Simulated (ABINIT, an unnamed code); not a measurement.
# CaO (Lime): Bethe-Salpeter spectra with ABINIT, part 3 of 3

Wanted: excitons and ε₂ of CaO (Lime).

ABINIT 10.8.3 and the unnamed code; PBE and many-body steps on it, plane waves. Known limits of the many-body steps: not at the basis limit; bindings not settled in the k mesh.

So far. Step 10 (Empty states on the mesh, 12×12×12 mesh, 22 bands): On this mesh the gap is 3.676 eV.

### Step 12. Two recursion steps

Level of this step: Bethe-Salpeter equation on PBE with a scissors shift, plane waves, norm-conserving pseudopotentials (ABINIT).

run.abi

```
acell 3*1.0 Angstrom
rprim 
  -0.000000000000 2.406500000000 2.406500000000
  2.406500000000 -0.000000000000 2.406500000000
  2.406500000000 2.406500000000 -0.000000000000
ntypat 2
znucl 20 8
natom 2
typat 1 2
xred 
  0.000000000000 0.000000000000 0.000000000000
  0.500000000000 0.500000000000 0.500000000000
pp_dirpath "pseudos"
pseudos "Ca.upf, O.upf"
ecut 36
ngkpt 6 6 6
nshiftk 1
shiftk 0 0 0
kptopt 1
chksymbreak 0
istwfk *1
occopt 1
irdwfk 1
optdriver 99
bs_calctype 1
mbpt_sciss 2.173 eV
bs_loband 7
nband 10
bs_exchange_term 1
bs_coulomb_term 11
bs_coupling 0
bs_algorithm 2
bs_freq_mesh 0 9 0.05 eV
zcut 0.15 eV
ecuteps 4
ecutwfn 18
inclvkb 2
irdscr 1
bs_haydock_niter 2
indata_prefix "in"
outdata_prefix "out"
tmpdata_prefix "tmp"
```

On the command line:

```console
OMP_NUM_THREADS=1 mpirun -n 8 abinit run.abi > log
```

Numbers of over 12 decimals in the logs are rounded to 6 here.

What it wrote:

```text
.Version 10.8.3 of ABINIT. v10.8.2 released Aug 2026.

 Symmetries : space group Fm -3 m (#225); Bravais cF (face-center cubic)
[... echo of the input left out ...]
== DATASET  1 ==================================================================
-   mpi_nproc: 8, omp_nthreads: 1 (-1 if OMP is not activated)

--- !DatasetInfo
iteration_state: {dtset: 1, }
dimensions: {natom: 2, nkpt: 16, mband: 10, nsppol: 1, nspinor: 1, nspden: 1, mpw: 701, }
cutoff_energies: {ecut:  18.0, pawecutdg:  -1.0, }
electrons: {nelect:   1.60000000E+01, charge:   0.00000000E+00, occopt:   1.00000000E+00, tsmear:   1.00000000E-02, }

 Exciton: Calculation of dielectric properties by solving the Bethe-Salpeter equation
 in frequency domain and reciprocal space on a transitions basis set.
 Based on a program developed by L. Reining, V. Olevano, F. Sottile,
 S. Albrecht, and G. Onida. Incorporated in ABINIT by M. Giantomassi.

.Using double precision arithmetic ; gwpc =  8

[... cell and pseudopotentials left out ...]
--------------------------------------------------------------------------------

 ==== K-mesh for the wavefunctions ====
 Number of points in the irreducible wedge :    16
[... list of points left out ...]
 Together with 48 symmetry operations and time-reversal symmetry
 yields   216 points in the full Brillouin Zone.

 ==== Q-mesh for the screening function ====
 Number of points in the irreducible wedge :    16
[... list of points left out ...]
 Together with 48 symmetry operations and time-reversal symmetry
 yields   216 points in the full Brillouin Zone.

 vcoul_init : cutoff-mode = AUXILIARY_FUNCTION
 q-points for optical limit:   1
     1)      0.000010    0.000020    0.000030
 setmesh: FFT mesh size selected  =    18x   18x   18
[...]
q = (  0.835746  0.000000  0.000000) [r.l.u.]
 q = (  0.000000  0.835746  0.000000) [r.l.u.]
 q = (  0.000000  0.000000  0.835746) [r.l.u.]
 q = (  0.000000  0.723777  0.723777) [r.l.u.]
 q = (  0.723777  0.000000  0.723777) [r.l.u.]
 q = (  0.723777  0.723777  0.000000) [r.l.u.]
 Number of electrons calculated from density =   15.9898; Expected =   16.0000
 average of density, n =  0.085008
 r_s =    1.4109
 omega_plasma =   28.1245 [eV]

. Writing resonant excitonic Hamiltonian on file out_BSR; file size=   0.01 [Gb].
 Writing KS-RPA macroscopic dielectric function without local fields to file: out_RPA_NLF_MDF
 Writing GW-RPA macroscopic dielectric function without local fields to file: out_GW_NLF_MDF
 WARNING: Haydock algorithm did not converge within   2.00E-02 after 2 iterations.
 WARNING: Haydock algorithm did not converge within   2.00E-02 after 2 iterations.
 WARNING: Haydock algorithm did not converge within   2.00E-02 after 2 iterations.
 WARNING: Haydock algorithm did not converge within   2.00E-02 after 2 iterations.
 WARNING: Haydock algorithm did not converge within   2.00E-02 after 2 iterations.
 WARNING: Haydock algorithm did not converge within   2.00E-02 after 2 iterations.
 Writing EXC Macroscopic dielectric function to file: out_EXC_MDF

 Macroscopic dielectric function:
 omega [eV] <KS_RPA_nlf>  <GW_RPA_nlf>  <BSE>
   0.0000   2.2391   0.0000   1.9195   0.0000   0.5133   0.0000
   0.0500   2.2392   0.0005   1.9195   0.0002   0.5087  -0.0303
   0.1000   2.2394   0.0010   1.9196   0.0004   0.4945  -0.0613
[...]
0.4000   2.2446   0.0041   1.9216   0.0016   0.1792  -0.3108
   0.4500   2.2460   0.0047   1.9222   0.0018   0.0777  -0.3761

== END DATASET(S) ==============================================================
================================================================================

 -outvars: echo values of variables after computation  --------
           etotal      0.0000000000E+00
            nband          10
             nkpt          16
          spgroup         225
 [... the other variables as echoed above ...]

 Calculation completed.
```

The run ended normally, though the input holds a fault or crude settings.

The fault put into this input: two recursion steps.

### Step 13. The runs together

| run | mesh | transitions | broadening (eV) | direct gap (eV) | lowest state (eV) | binding (eV) | mesh cell's term (eV) | tallest peak (eV) | height |
| --- | --- | --- | --- | --- | --- | --- | --- | --- | --- |
| RPA with local fields (no direct term) | 6×6×6 | 1944 | 0.15 | 6.209 | - | - | - | 9.50 | 4.55 |
| model screening | 6×6×6 | 1944 | 0.15 | 6.209 | - | - | 0.593 | 7.30 | 7.11 |
| denser, shifted k mesh (8×8×8) | 8×8×8 | 6144 | 0.15 | 6.236 | - | - | 0.445 | 6.50 | 5.12 |
| denser, shifted k mesh (12×12×12) | 12×12×12 | 6912 | 0.15 | 6.221 | - | - | 0.297 | 5.80 | 4.28 |

### Step 14. What came out

- RPA with local fields (no direct term): tallest peak 9.5 eV
- model screening: tallest peak 7.3 eV
- denser, shifted k mesh (8×8×8): tallest peak 6.5 eV
- denser, shifted k mesh (12×12×12): tallest peak 5.8 eV

**Reading.** Model screening, against «RPA with local fields (no direct term)»: the tallest peak goes from 9.50 eV to 7.30 eV (keys changed: bs_coulomb_term, irdscr, mdf_epsinf and irdden). Denser, shifted k mesh (8×8×8), against «model screening (6×6×6)»: the tallest peak goes from 7.30 eV to 6.50 eV (keys changed: ngkpt, shiftk, kptopt, nband, ecuteps and the band window). Denser, shifted k mesh (12×12×12), against «denser, shifted k mesh (8×8×8)»: the tallest peak goes from 6.50 eV to 5.80 eV (keys changed: ngkpt, bs_loband, nband and the band window). A rigid shift treats all transitions alike. In the G0W0 table the openings from the upper filled bands to the empty bands at the same k run from +1.53 to +3.13 eV (median +2.82), where the shift is +2.17 eV, so peaks stand off by such differences. Lines within a few meV of each other can be one level split by numerical noise, or distinct levels. Screening is static and electronic alone, and only transitions inside the band window count.

[Paths, hosts, dates, memory and timing lines, banners, echoed tables and standing remarks are left out of the program output.]

[Logs are printed without paths, hosts, clocks, repeated set-up lines and the standing remarks that a program may print on its own settings, such as how far it seeks lower states.]

[Runs of the session that timed out or met a known fault of the program may be left out.]

[Hosts, paths, dates, database ids (printed as entryN), source tags and the programs' standing remarks are cut or masked in the printed files.]

[G0W0 gaps are taken among the corrected bands and points alone; a level outside them can change the order at an edge.]

[Where the unnamed code stands beside ABINIT at settings called matched, ABINIT's density can come from a denser mesh and the files from another edition; pairs whose starting gaps differed by over 0.03 eV were left out, so agreement reads better than it is.]
